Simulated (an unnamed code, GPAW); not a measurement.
# Optical response of a layer of ZnF2 (model structure)

Aim: how much light one layer of ZnF2 (model structure) absorbs, and at which energies. The structure is a model built here, which may or may not match a known phase. The cell is first relaxed with the unnamed code.

Main program and level: GPAW 26.7.0; DFT, RPBE, plane-wave PAW (GPAW data sets), scalar-relativistic, RPA, optical limit.

This is a report of a sequence of runs, with most program output left out.

## 1. Set-up

The cell holds 3 atoms: 1 Zn and 2 F. Cell: a = 2.781 Å, b = 2.781 Å, c = 27.809 Å, α = 90.0°, β = 90.0°, γ = 90.0°. All Cl replaced by F in a single layer of ZnCl2. Vacuum lies along c. The height across the vacuum is the one that the program set for its solve, not the one typed.

## 2. Relaxation

Spectra hang on bond lengths, so the cell is first brought to its minimum.

This step: DFT, RPBE, plane-wave PAW, default files, scalar-relativistic, relaxation (unnamed code).

input.yaml

```yaml
crystal:
  lattice:
    - [2.78067485, 0.0, 0.0]
    - [0.0, 2.78067485, 0.0]
    - [0.0, 0.0, 18.6675]
  atoms:
    - { symbol: Zn, position: [0.0, 0.0, 0.5] }
    - { symbol: F, position: [0.5, 0.0, 0.55369536] }
    - { symbol: F, position: [0.0, 0.5, 0.44630464] }
  periodic: [true, true, false]
kpoints:
  mp_grid: { grid: [8, 8, 1] }
scf:
  occupations: { method: fermi_dirac, width: 0.05 }
hamiltonian:
  xc: rpbe
output:
  forces: true
  stress: true
  write_density: true
  write_potential: true
  elf: true
  volumetric_format: npy
relax:
  f_tol: 0.02
  max_steps: 50
  cell: {}
```

Launch:

```bash
dft run input.yaml --threads 1 --pin off --max-ram 4096MiB --backend cpu --events-out ev --progress --plain --runs-dir out
```

It took 1.8 min on 1 thread of Arm Neoverse V1, shared host; peak memory 0.46 GiB.

With the open boundary the program solves in a cell lengthened to 27.8 Å along the normal; volumes below are of that cell.

Relaxation path:

```
step  energy less that of the first step (eV)  largest force component (eV/Å)  volume (Å³)
   1                                   0.0000                          5.6670       215.03
   2                                  -1.4344                          2.7459       237.01
   3                                  -2.0482                          0.8965       259.53
   4                                  -2.1331                          0.2161       272.00
   5                                  -2.1370                          0.0762       272.28
   6                                  -2.1386                          0.0014       271.04
  7*                                  -2.3380                          0.0374       271.04
   8                                  -2.4463                          0.0107       292.19
   9                                  -2.4647                          0.0626       317.13
  10                                  -2.4688                          0.0148       314.71
 11*                                  -2.5411                          0.0027       314.71
  12                                  -2.5492                          0.0012       325.20
  13                                  -2.5466                          0.0021       332.36
 14*                                  -2.5598                          0.0008       332.36
  15                                  -2.5590                          0.0009       334.18
 16*                                  -2.5601                          0.0006       334.18
```

Relaxation steps marked * repeat the geometry before them on a plane-wave basis chosen anew for their cell, so energy and pressure can jump there.

The run keeps the 8 symmetry operations that it works with, so distortions that break them were not tested.

| cell as run | before | after | change |
| --- | --- | --- | --- |
| a (Å) | 2.781 | 3.467 | +24.7 % |
| b (Å) | 2.781 | 3.467 | +24.7 % |

The atoms that moved most (Å, along periodic axes as changes of fractional coordinates times the final cell, across vacuum about the mean position):

```
atom     dx     dy      dz  length
  F3  0.000  0.000   0.088   0.088
  F2  0.000  0.000  -0.088   0.088
```

The relaxed structure:

```xyz
3
Lattice="3.4665 0.0000 0.0000 0.0000 3.4665 0.0000 0.0000 0.0000 27.8094" Properties=species:S:1:pos:R:3
Zn    0.0000    0.0000    9.3337
F     1.7333    0.0000   10.2477
F     0.0000    1.7333    8.4198
```

The relaxation ends with a largest force component of 6.2e-4 eV/Å.

## 3. Ground state

First the ground state: is it a metal or has it a gap?

This step: DFT, RPBE, plane-wave PAW (GPAW data sets), scalar-relativistic, ground state (GPAW 26.7.0).

The cell differs from the one that the last finished run ended in (c 27.809 → 18.668 Å).

gs.py

```python
from ase import Atoms
from ase.dft.bandgap import bandgap
from gpaw import GPAW, PW, FermiDirac

atoms = Atoms(['Zn', 'F', 'F'],
              cell=[[3.466521108600, 0.000000000000, 0.000000000000],
                    [0.000000000000, 3.466521108600, 0.000000000000],
                    [0.000000000000, 0.000000000000, 18.667500000000]],
              scaled_positions=[[1.000000000000, 1.000000000000, 0.500000000000],
                                [0.500000000000, 0.000000000000, 0.548960222800],
                                [1.000000000000, 0.500000000000, 0.451039777200]],
              pbc=[True, True, False])
atoms.calc = GPAW(mode=PW(500), xc='RPBE', kpts={'size': (7, 7, 1), 'gamma': True},
                  occupations=FermiDirac(0.05), maxiter=150, txt='gs.txt')
print('energy (eV)', atoms.get_potential_energy())
print('Fermi level (eV)', atoms.calc.get_fermi_level())
print('valence electrons', atoms.calc.get_number_of_electrons())
print('gap (eV)', bandgap(atoms.calc, output=None)[0])
print('direct gap (eV)', bandgap(atoms.calc, direct=True, output=None)[0])
atoms.calc.write('gs.gpw')
```

Launch:

```bash
OMP_NUM_THREADS=1 python gs.py
```

Read-outs, printed or worked out from the files:

- energy: -10.34 eV
- Fermi energy: -5.048 eV
- gap on the k-mesh: 4.460 eV
- direct gap on the mesh: 4.575 eV
- electrons: 26

There is a gap, 4.46 eV on this mesh (points off the mesh can give less), so no carriers' term is needed.

## 4. Bands for the response

At the fixed density, many empty bands are solved on the mesh of the response, since the spectrum sums over them.

This step: DFT, RPBE, plane-wave PAW (GPAW data sets), scalar-relativistic, bands at fixed density (GPAW 26.7.0).

nscf.py

```python
from ase.dft.bandgap import bandgap
from gpaw import GPAW, FermiDirac

calc = GPAW('gs.gpw').fixed_density(kpts={'size': (18, 18, 1), 'gamma': True}, nbands=57, convergence={'bands': 51},
                                    occupations=FermiDirac(0.001), txt='nscf.txt')
print('gap (eV)', bandgap(calc, output=None)[0])
print('direct gap (eV)', bandgap(calc, direct=True, output=None)[0])
print('top band over the Fermi level (eV)', min(calc.get_eigenvalues(kpt=k)[50] for k in range(len(calc.get_ibz_k_points()))) - calc.get_fermi_level())
calc.write('full.gpw', mode='all')
```

Launch:

```bash
OMP_NUM_THREADS=1 python nscf.py
```

Read-outs, printed or worked out from the files:

```
gap on the k-mesh : 4.462 eV
```

## 5. Dielectric function, RPA

Transitions between filled and empty bands, summed over the zone, give the optical response, so mesh, band count and broadening shape it.

The induced potential is part of this response.

This step: DFT, RPBE, plane-wave PAW (GPAW data sets), scalar-relativistic, RPA, optical limit (GPAW 26.7.0).

df.py

```python
from gpaw.response.df import DielectricFunction

df = DielectricFunction('full.gpw', frequencies={'type': 'nonlinear', 'domega0': 0.03, 'omega2': 8},
                        ecut=50,
                        eta=0.05,
                        nbands=51,
                        truncation='2D',
                        txt='df.txt')
for direction in ['x', 'z']:
    df.get_polarizability(xc='RPA', direction=direction, filename=f'df_{direction}.csv')
```

Launch:

```bash
OMP_NUM_THREADS=1 python df.py
```

Numbers from this step:

- static polarisability along x: 0.3457 Å

Some rows of df_x.csv (energy; Re and Im without local fields; Re and Im with them):

```text
0.000000, 0.357988, 0.000000, 0.345728, 0.000000
0.429336, 0.358925, 0.000219, 0.346641, 0.000214
0.878195, 0.361969, 0.000463, 0.349608, 0.000451
1.347938, 0.367630, 0.000751, 0.355129, 0.000732
1.840057, 0.376759, 0.001120, 0.364040, 0.001094
2.356191, 0.390869, 0.001646, 0.377833, 0.001611
2.898142, 0.412957, 0.002508, 0.399466, 0.002459
3.467895, 0.450229, 0.004282, 0.436068, 0.004211
4.067647, 0.528552, 0.010332, 0.513213, 0.010186
4.699832, 0.778431, 0.334846, 0.761666, 0.327801
5.367152, 0.335854, 0.292304, 0.319796, 0.293970
6.072622, 0.319487, 0.300524, 0.303233, 0.302384
6.819608, 0.333270, 0.240053, 0.313720, 0.242385
7.611886, 0.368784, 0.279655, 0.335181, 0.278290
8.453705, 0.378281, 0.268635, 0.314866, 0.256898
9.349861, 0.278926, 0.412862, 0.253167, 0.365964
10.305790, 0.266304, 0.467295, 0.267979, 0.400327
11.327680, 0.063374, 0.473033, 0.090736, 0.451155
12.422601, 0.049384, 0.405658, 0.049219, 0.391736
13.598673, 0.084528, 0.390086, 0.074716, 0.355168
14.865263, -0.004847, 0.486778, 0.033107, 0.444762
```

The absorbance of the free sheet, E ∥ x has structure finer than the step of the table below, so its rows give means over 0.5 eV, whole bins alone (the curve runs from 0 to 15.0 eV). Peaks (eV: height): 7.50: 1.84, 7.79: 2.22, 9.09: 2.53, 10.31: 2.56, 11.03: 3.90, 14.40: 3.82, 14.87: 4.04.

Sum at mesh points, not converged in k; values under the direct gap are tails of Lorentzian lines. The absorbance of the free sheet, E ∥ x by photon energy; means over each step:

```csv
photon energy (eV),"absorbance of the free sheet, E ∥ x (%)"
1.0,3.4e-4
1.5,8.1e-4
2.0,0.00159
2.5,0.00290
3.0,0.00521
3.5,0.0100
4.0,0.0246
4.5,0.355
5.0,1.26
5.5,1.15
6.0,1.05
6.5,1.06
7.0,1.12
7.5,1.40
8.0,1.64
8.5,1.45
9.0,2.32
9.5,2.22
10.0,2.07
10.5,2.41
11.0,3.40
11.5,3.21
12.0,2.80
12.5,2.87
13.0,2.89
13.5,2.70
14.0,2.87
14.5,3.48
```

The Im polarisability per area has structure finer than the step of the table below, so its rows give means over 0.25 eV, whole bins alone (the curve runs from 0 to 15.0 eV). Peaks (eV: height): E ∥ x 4.793: 0.453, 7.788: 0.457, 9.088: 0.449, 10.306: 0.400, 11.029: 0.578, 14.402: 0.434, 14.865: 0.445; E ∥ z 7.210: 0.0713, 7.554: 0.0841, 8.026: 0.0673, 8.516: 0.0602, 12.833: 0.151, 13.254: 0.145, 14.402: 0.134.

Sum at mesh points, not converged in k; values under the direct gap are tails of Lorentzian lines. Table of Im polarisability per area by photon energy; means over each step:

```
photon energy (eV)  E ∥ x (Å)  E ∥ z (Å)
              0.25     1.2e-4     2.1e-5
              0.50     2.5e-4     4.2e-5
              0.75     3.8e-4     6.3e-5
              1.00     5.2e-4     8.6e-5
              1.25     6.7e-4     1.1e-4
              1.50     8.4e-4     1.3e-4
              1.75    0.00102     1.6e-4
              2.00    0.00124     1.9e-4
              2.25    0.00149     2.3e-4
              2.50    0.00180     2.7e-4
              2.75    0.00219     3.2e-4
              3.00    0.00269     3.8e-4
              3.25    0.00338     4.5e-4
              3.50    0.00439     5.6e-4
              3.75    0.00602     7.3e-4
              4.00    0.00908    0.00103
              4.25     0.0169    0.00181
              4.50     0.0783    0.00942
              4.75      0.366     0.0282
              5.00      0.401     0.0328
              5.25      0.369     0.0315
              5.50      0.331     0.0398
              5.75      0.276     0.0338
              6.00      0.303     0.0367
              6.25      0.261     0.0406
              6.50      0.260     0.0340
              6.75      0.244     0.0444
              7.00      0.261     0.0428
              7.25      0.232     0.0578
              7.50      0.324     0.0579
              7.75      0.375     0.0382
              8.00      0.314     0.0546
              8.25      0.253     0.0437
              8.50      0.267     0.0528
              8.75      0.343     0.0391
              9.00      0.434     0.0445
              9.25      0.393     0.0370
              9.50      0.387     0.0401
              9.75      0.342     0.0322
             10.00      0.347     0.0319
             10.25      0.339     0.0276
             10.50      0.342     0.0306
             10.75      0.431     0.0296
             11.00      0.531     0.0320
             11.25      0.486     0.0373
             11.50      0.461     0.0440
             11.75      0.407     0.0707
             12.00      0.366     0.0820
             12.25      0.388     0.0863
             12.50      0.374     0.0972
             12.75      0.357      0.134
             13.00      0.360      0.131
             13.25      0.331      0.136
             13.50      0.318      0.122
             13.75      0.335      0.129
             14.00      0.331      0.130
             14.25      0.367      0.124
             14.50      0.384      0.123
             14.75      0.415      0.124
```

## 6. What came out

* static polarisability along x: 0.346 Å

In words: At this level (RPBE, RPA) the ZnF2 sheet has a static in-plane polarisability of 0.35 Å and absorbs 0.0 % of green light at normal incidence. On the mesh the gap is 4.46 eV and the least direct gap 4.57 eV, so on this mesh the band edges lie at different points. Excitons and phonon-assisted transitions are missing; RPBE gaps are as a rule too small, which pulls the onset down and the polarisability up. GPAW gives the polarisability directly, with the Coulomb interaction cut off across the sheet. In this version of GPAW the matrix elements of the optical limit are incomplete, which can lower ε − 1 by up to a tenth where first-row anions or d states rule, and shift it by more in d metals. The sum runs over mesh points 0.10 Å⁻¹ apart with no interpolation, so peaks are partly noise of the mesh and static values carry its error.

[Machine, clock and banner lines and Python warnings are left out of the logs.]

[Logs are printed without paths, hosts, clocks, repeated set-up lines and the standing remarks that a program may print on its own settings, such as how far it seeks lower states.]

[Hosts, paths, dates, database ids (printed as entryN), source tags and the programs' standing remarks are cut or masked in the printed files.]
